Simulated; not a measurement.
# Si (Fd-3m): Te_Si, q = 0

One charge state (0) of a substitutional impurity in Si (Fd-3m), run in a cell of 64 host atoms with 1 Si taken out and 1 Te put in.

Method: plane-wave PAW DFT, PBE; relaxation and single points of a defect supercell.

**1. Starting point**

The cell holds 64 atoms: 63 Si and 1 Te. Its edges and angles: a = 10.940 Å, b = 10.940 Å, c = 10.940 Å, α = 90.0°, β = 90.0°, γ = 90.0°. It derives from Si (space group Fd-3m). Nearest the centre at fractional (0.500, 0.500, 0.500): Te57 at 0.00 Å, Si38 at 2.37 Å, Si61 at 2.37 Å, Si23 at 2.37 Å, Si16 at 2.37 Å, Si44 at 3.87 Å, Si28 at 3.87 Å, Si42 at 3.87 Å.

Structure file:

```xyz
64
Lattice="10.9396 0.0000 0.0000 0.0000 10.9396 0.0000 0.0000 0.0000 10.9396" Properties=species:S:1:pos:R:3 pbc="T T T"
Si    0.0000    0.0000    0.0000
Si    0.0000    2.7349    2.7349
Si    2.7349    0.0000    2.7349
Si    2.7349    2.7349    0.0000
Si    1.3674    1.3674    1.3674
Si    1.3674    4.1023    4.1023
Si    4.1023    1.3674    4.1023
Si    4.1023    4.1023    1.3674
Si    0.0000    0.0000    5.4698
Si    0.0000    2.7349    8.2047
Si    2.7349    0.0000    8.2047
Si    2.7349    2.7349    5.4698
Si    1.3674    1.3674    6.8372
Si    1.3674    4.1023    9.5721
Si    4.1023    1.3674    9.5721
Si    4.1023    4.1023    6.8372
Si    0.0000    5.4698    0.0000
Si    0.0000    8.2047    2.7349
Si    2.7349    5.4698    2.7349
Si    2.7349    8.2047    0.0000
Si    1.3674    6.8372    1.3674
Si    1.3674    9.5721    4.1023
Si    4.1023    6.8372    4.1023
Si    4.1023    9.5721    1.3674
Si    0.0000    5.4698    5.4698
Si    0.0000    8.2047    8.2047
Si    2.7349    5.4698    8.2047
Si    2.7349    8.2047    5.4698
Si    1.3674    6.8372    6.8372
Si    1.3674    9.5721    9.5721
Si    4.1023    6.8372    9.5721
Si    4.1023    9.5721    6.8372
Si    5.4698    0.0000    0.0000
Si    5.4698    2.7349    2.7349
Si    8.2047    0.0000    2.7349
Si    8.2047    2.7349    0.0000
Si    6.8372    1.3674    1.3674
Si    6.8372    4.1023    4.1023
Si    9.5721    1.3674    4.1023
Si    9.5721    4.1023    1.3674
Si    5.4698    0.0000    5.4698
Si    5.4698    2.7349    8.2047
Si    8.2047    0.0000    8.2047
Si    8.2047    2.7349    5.4698
Si    6.8372    1.3674    6.8372
Si    6.8372    4.1023    9.5721
Si    9.5721    1.3674    9.5721
Si    9.5721    4.1023    6.8372
Si    5.4698    5.4698    0.0000
Si    5.4698    8.2047    2.7349
Si    8.2047    5.4698    2.7349
Si    8.2047    8.2047    0.0000
Si    6.8372    6.8372    1.3674
Si    6.8372    9.5721    4.1023
Si    9.5721    6.8372    4.1023
Si    9.5721    9.5721    1.3674
Te    5.4698    5.4698    5.4698
Si    5.4698    8.2047    8.2047
Si    8.2047    5.4698    8.2047
Si    8.2047    8.2047    5.4698
Si    6.8372    6.8372    6.8372
Si    6.8372    9.5721    9.5721
Si    9.5721    6.8372    9.5721
Si    9.5721    9.5721    6.8372
```

Screening for the image-charge correction: ε∞ = 12.98, ε0 = 12.98, from a response run on this crystal (DFPT, PBE) at that run's own cell.

The cell's shortest repeat is 10.9 Å.

**2. Geometry, PBE**

Each atom starts 0.05 Å or so off its site in a random direction: a symmetric start keeps its symmetry, and would miss off-centre moves and Jahn–Teller distortions. Forces are taken at the zone centre alone.

q0.relax_smeared/input.yaml reads:

```yaml
crystal:
  lattice:
    - [5.46978413, 0.0, 0.0]
    - [0.0, 5.46978413, 0.0]
    - [0.0, 0.0, 5.46978413]
  atoms:
    - { symbol: Si, position: [0.0, 0.0, 0.0] }
    - { symbol: Si, position: [0.0, 0.5, 0.5] }
    - { symbol: Si, position: [0.5, 0.0, 0.5] }
    - { symbol: Si, position: [0.5, 0.5, 0.0] }
    - { symbol: Si, position: [0.25, 0.25, 0.25] }
    - { symbol: Si, position: [0.25, 0.75, 0.75] }
    - { symbol: Si, position: [0.75, 0.25, 0.75] }
    - { symbol: Si, position: [0.75, 0.75, 0.25] }
  supercell: [2, 2, 2]
  defects: [{ substitution: { at: 56, symbol: Te } }]
basis:
  ecutwfc: 420
  xc_grid: 2
hamiltonian:
  xc: pbe
kpoints:
  mp_grid: { grid: [1, 1, 1] }
scf:
  occupations: { method: fermi_dirac, width: 0.01 }
  max_iter: 60
output:
  forces: true
  charged_corrections: { epsilon: 12.98, static_epsilon: 12.98 }
relax:
  f_tol: 0.01
  max_steps: 80
  random_displacement: { amplitude: 0.05, seed: 2970 }
checkpoint:
  write: "../q0.relax_smeared.run"
  compress: false
  write_wavefunctions: true
  write_every: 100000
```

Command:

```bash
$ dft run input.yaml --threads 4 --pin off --max-ram 9420MiB --backend cpu --events-out ev --progress --plain --runs-dir out
```

Numbers of over 12 decimals in the logs are rounded to 6 here.

Log:

```text
[... repeated set-up lines and file paths are left out, and long positions are rounded to six places ...]
Engine: dft, aarch64-unknown-linux-gnu
Pseudopotentials: kind: paw
Pseudopotential: Si, paw, valence charge 4, recommended cutoff 420 eV (normal), Si.paw
Pseudopotential: Te, paw, valence charge 16, recommended cutoff 420 eV (normal), Te.paw
Functional definition: PBE
  parameter kappa = 0.804
  parameter beta = 0.066725
  exchange = pbe_x(kappa = kappa, mu = beta*pi^2/3)
  correlation = pbe_c(beta = beta)
Crystal: 64 atoms, lattice volume = 1309.184 Å³
Basis set: ecut = 420 eV, 25677 PW (Γ), exchange–correlation on 150×150×150 points (8 copies of the dense FFT grid, shifted against one another)
Bands: 198, of which v1, the nominal top of the filled ones, is band 134 counted from 1 (133 counted from 0)
Symmetry: 1 space group operations
k-points: 1
Non-local potential: Si, projectors of the file, l = 0: 2, l = 1: 2, l = 2: 2
Non-local potential: Te, projectors of the file, l = 0: 2, l = 1: 2, l = 2: 2, l = 3: 2
PAW form: soft (Blöchl's): semilocal exchange-correlation on the pseudo side does not see the compensation charge
PAW one-centre angular grid: Si, 110 points (default); XC on 64 Gauss nodes
PAW one-centre angular grid: Te, 590 points (default); XC on 64 Gauss nodes
Initial density: superposition of atomic densities (neutral atoms: chi_scale 0, normalization atom), corrected by the library's trained network
Initial wavefunctions: pseudopotential atomic-orbital guess
Functional: x = pbe(κ = 0.804, μ = 0.219515), c = pbe(β = 0.066725)
SCF iter   1: F=—  HF=-47025.049943 eV  |F-HF|=—  |Δ(HF+E_count)|=         —  Δρ=2.79e-3  dr2=2.48e-1  ethr=1.77e-3  ⟨swp⟩=8.0  Hψ=1062  notcnv=0  defer=19
preconditioner: auto → Resta (q_TF=auto, 2.095 Å⁻¹)  ε∞=5.3  [insulator: Δε(μ)=0.055 eV  Ē_g=7.911 eV  σ=0.010 eV  W_gap=0.88  n_scr=202 (ndim 8)  ℏωp=16.5 eV  f_vac=0.000  D(μ)=22.57/eV (n_scr^D=122)  ε∞_Penn≈5.3]
SCF iter   2: F=—  HF=-47025.016625 eV  |F-HF|=—  |Δ(HF+E_count)|=   3.33e-2  Δρ=1.42e-3  dr2=4.99e-2  ethr=9.26e-5  ⟨swp⟩=3.0  Hψ=246  notcnv=0  defer=49
SCF iter   3: F=—  HF=-47025.011254 eV  |F-HF|=—  |Δ(HF+E_count)|=   5.37e-3  Δρ=6.54e-4  dr2=1.65e-2  ethr=1.86e-5  ⟨swp⟩=2.0  Hψ=245  notcnv=0  defer=49
SCF iter   4: F=—  HF=-47025.010954 eV  |F-HF|=—  |Δ(HF+E_count)|=   3.00e-4  Δρ=2.33e-4  dr2=1.88e-3  ethr=6.16e-6  ⟨swp⟩=2.0  Hψ=235  notcnv=0  defer=49
SCF iter   5: F=—  HF=-47025.010777 eV  |F-HF|=—  |Δ(HF+E_count)|=   1.77e-4  Δρ=9.95e-5  dr2=2.16e-4  ethr=7.03e-7  ⟨swp⟩=2.0  Hψ=279  notcnv=0  defer=49
SCF iter   6: F=—  HF=-47025.010946 eV  |F-HF|=—  |Δ(HF+E_count)|=   1.69e-4  Δρ=3.37e-5  dr2=4.23e-5  ethr=8.06e-8  ⟨swp⟩=2.0  Hψ=279  notcnv=0  defer=49
SCF iter   7: F=—  HF=-47025.010967 eV  |F-HF|=—  |Δ(HF+E_count)|=   2.10e-5  Δρ=9.02e-6  dr2=3.10e-6  ethr=1.58e-8  ⟨swp⟩=2.0  Hψ=275  notcnv=0  defer=49
SCF iter   8: F=-47025.010969 eV  HF=-47025.010969 eV  |F-HF|=9.55e-9  |Δ(HF+E_count)|=   1.39e-6  Δρ=3.25e-6  dr2=3.51e-7  ethr=9.33e-10  ⟨swp⟩=4.0  Hψ=601  notcnv=0
SCF 1 converged in 8 iterations: F = -47025.010969 eV  dr2 = 3.51e-7
  greatest PAW one-centre occupation: 0.998 electrons in one spin orbital (limit 2), on the Te atom at site 56 (counted from 0), in its partial waves of l = 2
relax step   1: F+E_penalty+E_count = -47025.01096864 eV  Δ(F+E_penalty+E_count) = +0.000e0 eV  max|allowed force component| = 2.750e0 eV/Å  Δτ_max = 0.0000 Å  (8 SCF iters, dr2 threshold 2.50e-6 eV, accepted)
[... the SCF cycles and remarks between the steps are left out from here to the last step ...]
relax step   2: F+E_penalty+E_count = -47027.61469324 eV  Δ(F+E_penalty+E_count) = -2.604e0 eV  max|allowed force component| = 1.073e0 eV/Å  Δτ_max = 0.1949 Å  (6 SCF iters, dr2 threshold 1.00e-4 eV, accepted)
relax step   3: F+E_penalty+E_count = -47028.12568056 eV  Δ(F+E_penalty+E_count) = -5.110e-1 eV  max|allowed force component| = 2.958e-1 eV/Å  Δτ_max = 0.2000 Å  (5 SCF iters, dr2 threshold 7.20e-5 eV, accepted)
relax step   4: F+E_penalty+E_count = -47028.17887006 eV  Δ(F+E_penalty+E_count) = -5.319e-2 eV  max|allowed force component| = 7.383e-2 eV/Å  Δτ_max = 0.0431 Å  (5 SCF iters, dr2 threshold 6.65e-6 eV, accepted)
relax step   5: F+E_penalty+E_count = -47028.18107538 eV  Δ(F+E_penalty+E_count) = -2.205e-3 eV  max|allowed force component| = 3.783e-3 eV/Å  Δτ_max = 0.0112 Å  (5 SCF iters, dr2 threshold 3.41e-7 eV, accepted)
iter 1 solved again at ethr=4.39e-11 eV; its pass at ethr=3.10e-3 eV (dr2=1.18e-7 eV) is discarded
SCF iter   1: F=—  HF=-47028.181120 eV  |F-HF|=—  |Δ(HF+E_count)|=         —  Δρ=2.40e-6  dr2=1.29e-7  ethr=4.39e-11  ⟨swp⟩=3.0  Hψ=714  notcnv=0  defer=49
SCF iter   2: F=-47028.181075 eV  HF=-47028.181075 eV  |F-HF|=1.80e-8  |Δ(HF+E_count)|=   4.44e-5  Δρ=1.58e-6  dr2=3.48e-8  ethr=3.73e-11  ⟨swp⟩=2.0  Hψ=745  notcnv=0
SCF 6 converged in 2 iterations: F = -47028.181075 eV  dr2 = 3.48e-8
relax step   6: F+E_penalty+E_count = -47028.18107542 eV  Δ(F+E_penalty+E_count) = -4.034e-8 eV  max|allowed force component| = 3.764e-3 eV/Å  Δτ_max = 0.0000 Å  (2 SCF iters, accepted)
NSCF: frozen V_eff on 1 k-points
the band table was solved once a step of the walk had ended and its energy, with any forces and stress, was formed, with the checks that follow a solve (1070 applications of the Hamiltonian). They found nothing against the state; [...]
SCF converged after 2 iterations
Free energy (F): -47028.181075 eV
Harris-Foulkes:  -47028.181075 eV  (|F-HF|=1.80e-8)
Internal energy: -47028.181075 eV  (E = F + TS)
E sigma→0 (E₀):  -47028.181075 eV
Fermi energy:    6.633177 eV
--- Per-component energies (eV) ---
  E_band       = -2.512768
  E_kinetic    = 2733.416164
  E_local      = -3828.844507  (includes V_loc(G=0)·N_el)
  E_nonlocal   = 1319.182869
  E_hartree    = 1679.136920
  E_xc         = -3598.474193
  E_vxc        = -3046.046176  (∫ρ·V_xc dr)
  E_paw        = -36970.226248  (= ΣΔE_a)
  E_vpaw       = -538.494669  (= ΣTr[D̂ρ^β])
  E_aug_tail   = 0.000168  (compensation charges beyond the density's cutoff)
  E_ewald      = -8362.372249
  E_smearing   = -0.000000  (= −TS)
  E_closure    = 0.000000  (closes the sum)
  Σ components = -47028.181075   (vs F -47028.181075, Δ=0.00e0)
--- Forces (eV/Å), atoms counted from 1 ---
  atom   1  Si     0.00169736    -0.00002962    -0.00026034
  atom   2  Si     0.00121860    -0.00023118    -0.00058018
  [... 9 atoms left out ...]
  atom  12  Si    -0.00256944    -0.00315612     0.00033558
  [... 3 atoms left out ...]
  atom  16  Si     0.00139389     0.00136544    -0.00079508
  [... 6 atoms left out ...]
  atom  23  Si    -0.00071966    -0.00242600     0.00065841
  [... 4 atoms left out ...]
  atom  28  Si    -0.00232451    -0.00140708    -0.00084204
  [... 9 atoms left out ...]
  atom  38  Si    -0.00110012    -0.00212557     0.00004057
  [... 5 atoms left out ...]
  atom  44  Si    -0.00001715    -0.00236130    -0.00097579
  [... 6 atoms left out ...]
  atom  51  Si    -0.00024597     0.00026576    -0.00149106
  [... 5 atoms left out ...]
  atom  57  Te     0.00197220     0.00054302     0.00098634
  atom  58  Si     0.00348824     0.00121659     0.00098582
  [... 2 atoms left out ...]
  atom  61  Si    -0.00225533    -0.00011235    -0.00050992
  [... 3 atoms left out ...]
  max |Σ_I F_I| component: 3.04e-5 eV/Å
--- Band table (eV) ---
  k-point 0: bands = ["-31.1034", "-31.1033", "-31.1033", "-31.0981", [... 190 left out ...] "10.8261", "10.9234", "10.9235", "10.9235"]
--- Relaxed structure (6 steps of the walk, 6 accepted, 0 SCFs on fresh bases) ---
  F+E_penalty+E_count = -47028.18107542 eV   max|allowed force component| = 3.764e-3 eV/Å
  atoms:
    - { symbol: Si, position: [-0.000252, -0.000205, -0.000320] }
    - { symbol: Si, position: [-0.000760, 0.249711, 0.249621] }
    [... 9 atoms left out ...]
    - { symbol: Si, position: [0.246539, 0.246540, 0.498155] }
    [... 3 atoms left out ...]
    - { symbol: Si, position: [0.356435, 0.356417, 0.643013] }
    [... 6 atoms left out ...]
    - { symbol: Si, position: [0.356345, 0.643167, 0.356244] }
    [... 4 atoms left out ...]
    - { symbol: Si, position: [0.246506, 0.753101, 0.501143] }
    [... 9 atoms left out ...]
    - { symbol: Si, position: [0.642994, 0.356557, 0.356418] }
    [... 5 atoms left out ...]
    - { symbol: Si, position: [0.753022, 0.246577, 0.501150] }
    [... 6 atoms left out ...]
    - { symbol: Si, position: [0.753001, 0.501268, 0.246407] }
    [... 5 atoms left out ...]
    - { symbol: Te, position: [0.499641, 0.499847, 0.499651] }
    - { symbol: Si, position: [0.498266, 0.752970, 0.752923] }
    [... 2 atoms left out ...]
    - { symbol: Si, position: [0.643120, 0.643059, 0.642976] }
    [... 3 atoms left out ...]
```

Run time: 26 s. Hardware: 4 threads of Arm Neoverse V2, shared host; peak memory 1.1 GiB; 1.7 min of CPU time.

The steps of the relaxation:

| step | energy less that of the first step (eV) | largest force component (eV/Å) |
| --- | --- | --- |
| 1 | 0.0000 | 2.7502 |
| 2 | -2.6037 | 1.0733 |
| 3 | -3.1147 | 0.2958 |
| 4 | -3.1679 | 0.0738 |
| 5 | -3.1701 | 0.0038 |
| 6 | -3.1701 | 0.0038 |

The atoms that moved most (Å, from the sites as typed, ahead of the random displacement, the mean shift of all atoms taken out):

| atom | dx | dy | dz | length |
| --- | --- | --- | --- | --- |
| Si23 | -0.201 | 0.201 | -0.202 | 0.349 |
| Si16 | -0.200 | -0.201 | 0.201 | 0.348 |
| Si61 | 0.201 | 0.200 | 0.200 | 0.347 |
| Si38 | 0.200 | -0.199 | -0.200 | 0.345 |
| Si28 | -0.036 | 0.036 | 0.016 | 0.053 |
| Si19 | -0.036 | -0.017 | -0.036 | 0.053 |
| Si42 | 0.017 | -0.036 | 0.035 | 0.053 |
| Si50 | 0.016 | 0.035 | -0.036 | 0.053 |

The largest force component ends at 0.0038 eV/Å, within the tolerance of 0.01 eV/Å. The energy fell by 3.17 eV, counted from the randomly displaced start.

Neighbours of Te57 at the end:

| atom | distance (Å) |
| --- | --- |
| Si38 | 2.715 |
| Si16 | 2.716 |
| Si61 | 2.716 |
| Si23 | 2.716 |
| Si27 | 3.917 |
| Si28 | 3.917 |
| Si58 | 3.917 |
| Si12 | 3.917 |
| Si19 | 3.917 |
| Si50 | 3.917 |
| Si60 | 3.918 |
| Si34 | 3.918 |
| Si42 | 3.919 |
| Si51 | 3.919 |
| Si59 | 3.919 |
| Si44 | 3.919 |

(Continued in part 2 of 2.)

[Logs are printed without paths, hosts, clocks, repeated set-up lines and the standing remarks that a program may print on its own settings, such as how far it seeks lower states.]

[Hosts, paths, dates, database ids (printed as entryN), source tags and the programs' standing remarks are cut or masked in the printed files.]

[A defect's name tells the site on which it was built; relaxed atoms can leave that site.]

[For some hosts the program warned that the k-mesh of the response run may be too coarse for force constants and the static dielectric constant; such warnings are not shown here.]
